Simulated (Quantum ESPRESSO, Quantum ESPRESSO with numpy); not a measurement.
# Strain and the band edges of SrO, part 2 of 2

Wanted: volume and shear deformation potentials of SrO, with elastic constants from the same runs.

Quantum ESPRESSO 7.5; DFT PBE, scalar-relativistic, plane waves, PseudoDojo norm-conserving pseudopotentials, table sr-pbe-0.4.1-standard.

So far. Step 6 (Ground state of the strained cell: uniform, -1 %): The run ends at a pressure of 6.27 GPa. Step 8 (Ground state of the strained cell: along z, +1 %): The run ends at a pressure of 2.16 GPa.

The database entry behind the starting cell differs from later determinations by our own check (about 0.5 % short), so it need not match the best structure at ambient conditions.

## 10. Ground state of the strained cell: along z, -1 %

The opposite sign, so that central differences cancel the even orders.

The cell differs from the one that the last finished run ended in (a 3.647 → 3.611 Å, b 3.647 → 3.611 Å, α 60.2 → 59.8°, β 60.2 → 59.8°, γ 59.7 → 60.3°).

Contents of scf.in:

```
&CONTROL
  calculation = 'scf'
  prefix      = 'x'
  outdir      = './tmp'
  pseudo_dir  = './pseudo'
  tprnfor     = .true.
  tstress     = .true.
/
&SYSTEM
  ibrav       = 0
  nat         = 2
  ntyp        = 2
  ecutwfc     = 84.0
  occupations = 'fixed'
  nbnd        = 10
/
&ELECTRONS
  conv_thr         = 1.0d-10
  mixing_beta      = 0.7
  electron_maxstep = 100
/
ATOMIC_SPECIES
 Sr     87.6200  Sr.upf
 O      15.9990  O.upf
CELL_PARAMETERS angstrom
     0.000000000    2.566300000    2.540637000
     2.566300000    0.000000000    2.540637000
     2.566300000    2.566300000    0.000000000
ATOMIC_POSITIONS crystal
 Sr     0.500000000   0.500000000   0.500000000
 O      0.000000000   0.000000000   0.000000000
K_POINTS automatic
 6 6 6 0 0 0
```

Run with:

```console
$ OMP_NUM_THREADS=1 mpirun -n 4 pw.x -nk 4 -in scf.in > scf.out
```

The log of the run:

```text
[banner, memory and clock lines left out]
Program PWSCF v.7.5

     Message from routine setup:
     using ibrav=0 with symmetry is DISCOURAGED, use correct ibrav instead

     G-vector sticks info

     bravais-lattice index     =            0
     lattice parameter (alat)  =       6.8242  a.u.
     unit-cell volume          =     225.8313 (a.u.)^3
     number of atoms/cell      =            2
     number of atomic types    =            2
     number of electrons       =        16.00
[...]
atom    2 type  2   force =     0.00000000    0.00000000    0.00000000

     Total force =     0.000000     Total SCF correction =     0.000000

     Computing stress (Cartesian axis) and pressure

          total   stress  (Ry/bohr**3)                   (kbar)     P=       41.34
   0.00024707   0.00000000  -0.00000000           36.35        0.00       -0.00
   0.00000000   0.00024707   0.00000000            0.00       36.35        0.00
   0.00000000  -0.00000000   0.00034885            0.00       -0.00       51.32

     XML data file, charge density, pseudopotentials, collected wavefunctions
[key lines of the parts left out:]
!    total energy              =    -101.78198608 Ry
convergence has been achieved in  11 iterations
```

It took 3.6 s on 4 MPI ranks of Intel Xeon 6975P-C (Granite Rapids), shared host; peak memory 0.4 GiB; 14 s of CPU time.

The run ends at a pressure of 4.13 GPa.

## 11. Strained cell: along z, -1 %

Contents of bands.in:

```
&CONTROL
  verbosity = 'high'
  calculation = 'bands'
  prefix      = 'x'
  outdir      = './tmp'
  pseudo_dir  = './pseudo'
/
&SYSTEM
  nbnd = 16
  ibrav       = 0
  nat         = 2
  ntyp        = 2
  ecutwfc     = 84.0
  occupations = 'fixed'
/
&ELECTRONS
  diago_full_acc = .true.
  diago_thr_init = 1.0d-9
  conv_thr         = 1.0d-10
  mixing_beta      = 0.7
  electron_maxstep = 100
/
ATOMIC_SPECIES
 Sr     87.6200  Sr.upf
 O      15.9990  O.upf
CELL_PARAMETERS angstrom
     0.000000000    2.566300000    2.540637000
     2.566300000    0.000000000    2.540637000
     2.566300000    2.566300000    0.000000000
ATOMIC_POSITIONS crystal
 Sr     0.500000000   0.500000000   0.500000000
 O      0.000000000   0.000000000   0.000000000
K_POINTS crystal
 4
   0.000000000  0.500000000  0.500000000 1
   0.500000000  0.000000000  0.500000000 1
   0.500000000  0.500000000  0.000000000 1
   0.000000000  0.000000000  0.000000000 1
```

Run with:

```console
$ OMP_NUM_THREADS=1 mpirun -n 4 pw.x -nk 4 -in bands.in > bands.out
```

The log of the run:

```text
[banner, memory and clock lines left out]
Program PWSCF v.7.5

     Atomic positions and unit cell read from directory:
     ./tmp/x.save/

     Message from routine setup:
     using ibrav=0 with symmetry is DISCOURAGED, use correct ibrav instead

     G-vector sticks info

     bravais-lattice index     =            0
     lattice parameter (alat)  =       6.8242  a.u.
     unit-cell volume          =     225.8313 (a.u.)^3
     number of atoms/cell      =            2
     number of atomic types    =            2
     number of electrons       =        16.00
[...]
-23.8684  -6.8128  -6.6840  -6.0610  -6.0455   7.8080   8.1233   8.1706
    11.5341  16.1826  18.5571  18.6657  19.4287  19.5514  22.1462  24.7731

          k = 0.0000 0.7036 0.0000 (  2942 PWs)   bands (ev):

   -23.8684  -6.8128  -6.6840  -6.0610  -6.0455   7.8080   8.1233   8.1706
[...]
k = 0.0000 0.0000 0.7107 (  2946 PWs)   bands (ev):

[...]
k = 0.0000 0.0000 0.0000 (  2911 PWs)   bands (ev):

   -24.0573  -6.8312  -5.6762  -5.6762  -5.6706   8.1944   8.1944   8.2323
    12.3367  14.4867  14.4867  14.5636  16.6504  16.7915  20.7650  31.4574

     XML data file, pseudopotentials, collected wavefunctions
```

It took 1.4 s on 4 MPI ranks; peak memory 0.4 GiB; 4.8 s of CPU time.

From the highest filled level of the list; bands 1 to 8 are filled. Levels at the listed points:

```
 k1   k2   k3  band 6 (eV)  band 7 (eV)  band 8 (eV)  band 9 (eV)  band 10 (eV)  band 11 (eV)
  0  0.5  0.5      -0.4243       -0.109      -0.0617        3.302          7.95         10.32
0.5    0  0.5      -0.4243       -0.109      -0.0617        3.302          7.95         10.32
0.5  0.5    0      -0.3601      -0.1061      -0.1061        3.264         7.957         10.31
  0    0    0      -0.0379      -0.0379            0        4.104         6.254         6.254
```

## 12. Ground state of the strained cell: shear along [111], +1 %

A shear along [111] gives the trigonal potential and C44.

The cell differs from the one that the last finished run ended in (a 3.611 → 3.666 Å, b 3.611 → 3.666 Å, c 3.629 → 3.666 Å, α 59.8 → 58.7°, β 59.8 → 58.7°, γ 60.3 → 58.7°).

scf.in: that of step 10 with these lines changed.

```diff
@@ -25,5 +25,5 @@
 CELL_PARAMETERS angstrom
-     0.000000000    2.566300000    2.540637000
-     2.566300000    0.000000000    2.540637000
-     2.566300000    2.566300000    0.000000000
+     0.051326000    2.591963000    2.591963000
+     2.591963000    0.051326000    2.591963000
+     2.591963000    2.591963000    0.051326000
 ATOMIC_POSITIONS crystal
```

Run with:

```console
$ OMP_NUM_THREADS=1 mpirun -n 4 pw.x -nk 4 -in scf.in > scf.out
```

The log of the run:

```text
[banner, memory and clock lines left out]
Program PWSCF v.7.5

     Message from routine setup:
     using ibrav=0 with symmetry is DISCOURAGED, use correct ibrav instead

     G-vector sticks info

     bravais-lattice index     =            0
     lattice parameter (alat)  =       6.9276  a.u.
     unit-cell volume          =     228.0444 (a.u.)^3
     number of atoms/cell      =            2
     number of atomic types    =            2
     number of electrons       =        16.00
[...]
atom    2 type  2   force =     0.00000000    0.00000000    0.00000000

     Total force =     0.000000     Total SCF correction =     0.000000

     Computing stress (Cartesian axis) and pressure

          total   stress  (Ry/bohr**3)                   (kbar)     P=       30.89
   0.00020998  -0.00007790  -0.00007790           30.89      -11.46      -11.46
  -0.00007790   0.00020998  -0.00007790          -11.46       30.89      -11.46
  -0.00007790  -0.00007790   0.00020998          -11.46      -11.46       30.89

     XML data file, charge density, pseudopotentials, collected wavefunctions
[key lines of the parts left out:]
!    total energy              =    -101.78209010 Ry
convergence has been achieved in  11 iterations
```

Run time: 4.2 s. Hardware: 4 MPI ranks; peak memory 0.4 GiB.

The run ends at a pressure of 3.09 GPa.

## 13. Strained cell: shear along [111], +1 %

bands.in: that of step 11 with these lines changed.

```diff
@@ -26,5 +26,5 @@
 CELL_PARAMETERS angstrom
-     0.000000000    2.566300000    2.540637000
-     2.566300000    0.000000000    2.540637000
-     2.566300000    2.566300000    0.000000000
+     0.051326000    2.591963000    2.591963000
+     2.591963000    0.051326000    2.591963000
+     2.591963000    2.591963000    0.051326000
 ATOMIC_POSITIONS crystal
```

Run with:

```console
$ OMP_NUM_THREADS=1 mpirun -n 4 pw.x -nk 4 -in bands.in > bands.out
```

The log of the run:

```text
[banner, memory and clock lines left out]
Program PWSCF v.7.5

     Atomic positions and unit cell read from directory:
     ./tmp/x.save/

     Message from routine setup:
     using ibrav=0 with symmetry is DISCOURAGED, use correct ibrav instead

     G-vector sticks info

     bravais-lattice index     =            0
     lattice parameter (alat)  =       6.9276  a.u.
     unit-cell volume          =     228.0444 (a.u.)^3
     number of atoms/cell      =            2
     number of atomic types    =            2
     number of electrons       =        16.00
[...]
-24.0239  -6.9022  -6.8169  -6.2194  -6.1901   7.6999   8.0035   8.0505
    11.4150  15.9878  18.3572  18.4878  19.2932  19.3040  21.9497  24.3855

          k =-0.0071 0.7144-0.0071 (  2966 PWs)   bands (ev):

   -24.0239  -6.9022  -6.8169  -6.2194  -6.1901   7.6999   8.0035   8.0505
[...]
k =-0.0071-0.0071 0.7144 (  2966 PWs)   bands (ev):

[...]
k = 0.0000 0.0000 0.0000 (  2963 PWs)   bands (ev):

   -24.2073  -6.9265  -5.8462  -5.8270  -5.8270   8.0583   8.1250   8.1250
    12.1495  14.1504  14.4944  14.4944  16.5755  16.5755  20.6175  30.8726

     XML data file, pseudopotentials, collected wavefunctions
```

Elapsed: 1.3 s, on 4 MPI ranks; peak memory 0.4 GiB.

From the highest filled level of the list; bands 1 to 8 are filled. Levels at the listed points:

```
 k1   k2   k3  band 6 (eV)  band 7 (eV)  band 8 (eV)  band 9 (eV)  band 10 (eV)  band 11 (eV)
  0  0.5  0.5       -0.425      -0.1214      -0.0744         3.29         7.863         10.23
0.5    0  0.5       -0.425      -0.1214      -0.0744         3.29         7.863         10.23
0.5  0.5    0       -0.425      -0.1214      -0.0744         3.29         7.863         10.23
  0    0    0      -0.0667            0            0        4.024         6.026         6.369
```

## 14. Ground state of the strained cell: shear along [111], -1 %

The opposite sign, so that central differences cancel the even orders.

The cell differs from the one that the last finished run ended in (a 3.666 → 3.593 Å, b 3.666 → 3.593 Å, c 3.666 → 3.593 Å, α 58.7 → 61.3°, β 58.7 → 61.3°, γ 58.7 → 61.3°).

scf.in: that of step 12 with these lines changed.

```diff
@@ -25,5 +25,5 @@
 CELL_PARAMETERS angstrom
-     0.051326000    2.591963000    2.591963000
-     2.591963000    0.051326000    2.591963000
-     2.591963000    2.591963000    0.051326000
+    -0.051326000    2.540637000    2.540637000
+     2.540637000   -0.051326000    2.540637000
+     2.540637000    2.540637000   -0.051326000
 ATOMIC_POSITIONS crystal
```

Run with:

```console
$ OMP_NUM_THREADS=1 mpirun -n 4 pw.x -nk 4 -in scf.in > scf.out
```

The log of the run:

```text
[banner, memory and clock lines left out]
Program PWSCF v.7.5

     Message from routine setup:
     using ibrav=0 with symmetry is DISCOURAGED, use correct ibrav instead

     G-vector sticks info

     bravais-lattice index     =            0
     lattice parameter (alat)  =       6.7905  a.u.
     unit-cell volume          =     228.0435 (a.u.)^3
     number of atoms/cell      =            2
     number of atomic types    =            2
     number of electrons       =        16.00
[...]
atom    2 type  2   force =     0.00000000    0.00000000    0.00000000

     Total force =     0.000000     Total SCF correction =     0.000000

     Computing stress (Cartesian axis) and pressure

          total   stress  (Ry/bohr**3)                   (kbar)     P=       30.88
   0.00020991   0.00006992   0.00006992           30.88       10.29       10.29
   0.00006992   0.00020991   0.00006992           10.29       30.88       10.29
   0.00006992   0.00006992   0.00020991           10.29       10.29       30.88

     XML data file, charge density, pseudopotentials, collected wavefunctions
[key lines of the parts left out:]
!    total energy              =    -101.78211924 Ry
convergence has been achieved in  11 iterations
```

Run time: 3.5 s. Hardware: 4 MPI ranks; peak memory 0.4 GiB.

The run ends at a pressure of 3.09 GPa.

## 15. Strained cell: shear along [111], -1 %

bands.in: that of step 13 with these lines changed.

```diff
@@ -26,5 +26,5 @@
 CELL_PARAMETERS angstrom
-     0.051326000    2.591963000    2.591963000
-     2.591963000    0.051326000    2.591963000
-     2.591963000    2.591963000    0.051326000
+    -0.051326000    2.540637000    2.540637000
+     2.540637000   -0.051326000    2.540637000
+     2.540637000    2.540637000   -0.051326000
 ATOMIC_POSITIONS crystal
```

Run with:

```console
$ OMP_NUM_THREADS=1 mpirun -n 4 pw.x -nk 4 -in bands.in > bands.out
```

The log of the run:

```text
[banner, memory and clock lines left out]
Program PWSCF v.7.5

     Atomic positions and unit cell read from directory:
     ./tmp/x.save/

     Message from routine setup:
     using ibrav=0 with symmetry is DISCOURAGED, use correct ibrav instead

     G-vector sticks info

     bravais-lattice index     =            0
     lattice parameter (alat)  =       6.7905  a.u.
     unit-cell volume          =     228.0435 (a.u.)^3
     number of atoms/cell      =            2
     number of atomic types    =            2
     number of electrons       =        16.00
[...]
-24.0238  -6.9022  -6.8161  -6.2260  -6.1837   7.7001   8.0025   8.0514
    11.4158  15.9871  18.3567  18.4884  19.2644  19.3343  21.9497  24.3832

          k = 0.0071 0.7002 0.0071 (  2964 PWs)   bands (ev):

   -24.0238  -6.9022  -6.8161  -6.2260  -6.1837   7.7001   8.0025   8.0514
[...]
k = 0.0071 0.0071 0.7002 (  2964 PWs)   bands (ev):

[...]
k = 0.0000 0.0000 0.0000 (  2969 PWs)   bands (ev):

   -24.2071  -6.9265  -5.8389  -5.8389  -5.8219   8.0819   8.0819   8.1442
    12.1522  14.2458  14.2458  14.6477  16.5750  16.5750  20.6186  31.0785

     XML data file, pseudopotentials, collected wavefunctions
```

Elapsed: 1.4 s, on 4 MPI ranks; peak memory 0.4 GiB.

From the highest filled level of the list; bands 1 to 8 are filled. Levels at the listed points:

```
 k1   k2   k3  band 6 (eV)  band 7 (eV)  band 8 (eV)  band 9 (eV)  band 10 (eV)  band 11 (eV)
  0  0.5  0.5      -0.4441      -0.1417      -0.0928        3.272         7.843         10.21
0.5    0  0.5      -0.4441      -0.1417      -0.0928        3.272         7.843         10.21
0.5  0.5    0      -0.4441      -0.1417      -0.0928        3.272         7.843         10.21
  0    0    0      -0.0622      -0.0622            0        4.008         6.102         6.102
```

## 16. Deformation potentials

Levels of different cells share no zero. Differences between bands need none; single edges are taken against the potential at the nuclei and a deep semicore band.

This step: DFT PBE, scalar-relativistic, plane waves, PseudoDojo norm-conserving pseudopotentials, table sr-pbe-0.4.1-standard (Quantum ESPRESSO with numpy post-processing).

Numbers from this step:

* bulk modulus: 98.8 GPa
* conduction volume potential: 4.664 eV, from the deepest semicore band
* valence volume potential: 4.182 eV, from the deepest semicore band
* C11: 191.3 GPa
* C12: 52.4 GPa
* C44: 54.4 GPa
* shear deformation potential b: -1.194 eV (Bir-Pikus, valence band at Γ)
* shear deformation potential d: -1.241 eV (Bir-Pikus, valence band at Γ)
* Ξu of the X valleys: 3.636 eV, Herring-Vogt Xi_u of that conduction valley
* effective acoustic potentials: 5.31, 4.9 eV, electrons and holes, as the scattering model takes them: the volume part, with a shear part where a uniaxial potential or b and d were obtained; below cubic symmetry the r.m.s. over the strain directions that were run, each counted once
* volume deformation potential of the gap: 0.482 eV, dE_gap/dlnV
* pressure coefficient of the gap: -4.9 meV/GPa

Central differences at +-0.01; hydro per unit volume strain; trig: xy = yz = xz; mean over a degenerate set; potential at the nuclei: smooth potential under a Gaussian of 0.2 Å, mean over atoms; neither reference gives absolute potentials. Deformation, by row:

```
strain        band  point  kx (Å⁻¹)  ky (Å⁻¹)  kz (Å⁻¹)  dE/d(strain), from the electrostatic potential at the nuclei (eV)  the same from the deepest semicore band (eV)  lowest branch less the mean (eV)  highest branch less the mean (eV)
 hydro  conduction      X    -1.224         0         0                                                              3.575                                         4.664                                 -                                  -
 hydro     valence      Γ         0         0         0                                                              3.093                                         4.182                                 0                                  0
    zz  conduction      X    -1.224         0         0                                                              2.361                                         3.449                                 -                                  -
    zz  conduction      X         0         0    -1.224                                                              5.997                                         7.085                                 -                                  -
    zz     valence      Γ         0         0         0                                                              3.093                                         4.181                            -2.388                              1.194
  trig  conduction      X    -1.224         0         0                                                             -0.034                                         -0.03                                 -                                  -
  trig     valence      Γ         0         0         0                                                              0.009                                         0.014                            -4.298                              2.149
```

One per cent more volume, by uniform scaling, moves the gap of 3.32 eV by +5 meV.

## 17. Outcome

```json
{
  "bulk modulus": "98.8 GPa",
  "conduction volume potential": "4.664 eV, from the deepest semicore band",
  "valence volume potential": "4.182 eV, from the deepest semicore band",
  "C11": "191.3 GPa",
  "C12": "52.4 GPa",
  "C44": "54.4 GPa",
  "shear deformation potential b": "-1.194 eV (Bir-Pikus, valence band at Γ)",
  "shear deformation potential d": "-1.241 eV (Bir-Pikus, valence band at Γ)",
  "Ξu of the X valleys": "3.636 eV, Herring-Vogt Xi_u of that conduction valley",
  "effective acoustic potentials": "5.31, 4.9 eV, electrons and holes, as the scattering model takes them: the volume part, with a shear part where a uniaxial potential or b and d were obtained; below cubic symmetry the r.m.s. over the strain directions that were run, each counted once",
  "volume deformation potential of the gap": "0.482 eV, dE_gap/dlnV",
  "pressure coefficient of the gap": "-4.9 meV/GPa"
}
```

What this shows: The gap changes by 0.48 eV per unit of uniform volume strain, and by -5 meV per GPa of hydrostatic pressure. Uniform shrinking of the cell narrows the gap. A stretch along a cube axis splits the equivalent conduction valleys, which repopulates them and changes the conductivity mass. Differences between bands need no reference. Shifts of a single edge depend on the reference, and neither one used here is absolute. Spin–orbit coupling is left out, which can shift and split bands of the heavier elements.

[Launcher and loader lines and one remark on files are left out of these logs.]

[Logs are printed without paths, hosts, clocks, repeated set-up lines and the standing remarks that a program may print on its own settings, such as how far it seeks lower states.]

[Hosts, paths, dates, database ids (printed as entryN), source tags and the programs' standing remarks are cut or masked in the printed files.]
